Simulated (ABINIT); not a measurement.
A series of runs on SnO2 (Cassiterite).

```xyz
6
Lattice="4.7380 0.0000 0.0000 0.0000 4.7380 0.0000 0.0000 0.0000 3.1865" Properties=species:S:1:pos:R:3 pbc="T T T"
Sn    0.0000    0.0000    0.0000
Sn    2.3690    2.3690    1.5933
O     1.4550    1.4550    0.0000
O     0.9140    3.8240    1.5933
O     3.2830    3.2830    0.0000
O     3.8240    0.9140    1.5933
```

The cell and positions come from the Crystallography Open Database and are kept as given unless a step says otherwise.

One G0W0 run on PBE (2×2×4 mesh, 145 bands, screening to 106.1 eV, Godby-Needs plasmon pole) corrected all points of the mesh. The rows give the lowest empty level at some of them and its correction, each set counted from its own valence top. Program: ABINIT 10.8.3.

```
              k point  PBE level (eV)  correction (eV)
                    Γ           1.284            1.335
(0.500, 0.000, 0.000)           4.439            1.800
(0.500, 0.000, 0.250)            5.58            2.077
(0.500, 0.000, 0.500)           6.487            2.321
```

**Question.** Fit the values against the PBE level by a straight line and predict the withheld point, (0.500, 0.500, 0.500) (PBE level = 4.93). How good is the prediction?

Least squares: the means are x = 4.447 and y = 1.883 eV; Σ(x − x̄)(y − ȳ) = 2.846 and Σ(x − x̄)² = 15.45, so the slope is 0.1842.

correction: 1.064 +0.1842 x eV, with an r.m.s. residual of 0.055 eV. It predicts 1.972 eV; the run gave 1.859 eV, a miss of −0.113 eV, 11 % of the range of the series. The form holds roughly.

A rigid shift has slope zero. Here the lowest empty band is stretched by 18.4 %, and over these points the correction spans 0.99 eV. The scatter about the line shows that the correction follows the character of each state, not its energy alone.

Limits: not at the basis limit; no spin-orbit coupling; coarse k mesh.

Wall times in the study that this comes from, which may hold more runs than are used here (ABINIT, PBE, SnO2, 6 atoms, cutoff 42 Ha), all on 4 MPI ranks of Arm Neoverse V2, shared host:

| run | k-mesh | bands | screening cutoff | frequencies | wall time |
| --- | --- | --- | --- | --- | --- |
| SCF | 4×4×6 | – | – | – | 61 s |
| states at fixed density | 2×2×4 | 159 | – | – | 81 s |
| screening | 2×2×4 | 145 | 3.9 Ha | plasmon pole | 69 s |
| G0W0 self-energy | 2×2×4 | 145 | 3.9 Ha | plasmon pole | 1.7 min |

Each time is that of one step. Some steps read the files of earlier runs, which need not all be listed here.

[Paths, hosts, dates, memory and timing lines, banners, echoed tables and standing remarks are left out of the program output.]

[Logs are printed without paths, hosts, clocks, repeated set-up lines and the standing remarks that a program may print on its own settings, such as how far it seeks lower states.]

[Runs of the session that timed out or met a known fault of the program may be left out.]

[Hosts, paths, dates, database ids (printed as entryN), source tags and the programs' standing remarks are cut or masked in the printed files.]

[G0W0 gaps are taken among the corrected bands and points alone; a level outside them can change the order at an edge.]

[Where the unnamed code stands beside ABINIT at settings called matched, ABINIT's density can come from a denser mesh and the files from another edition; pairs whose starting gaps differed by over 0.03 eV were left out, so agreement reads better than it is.]
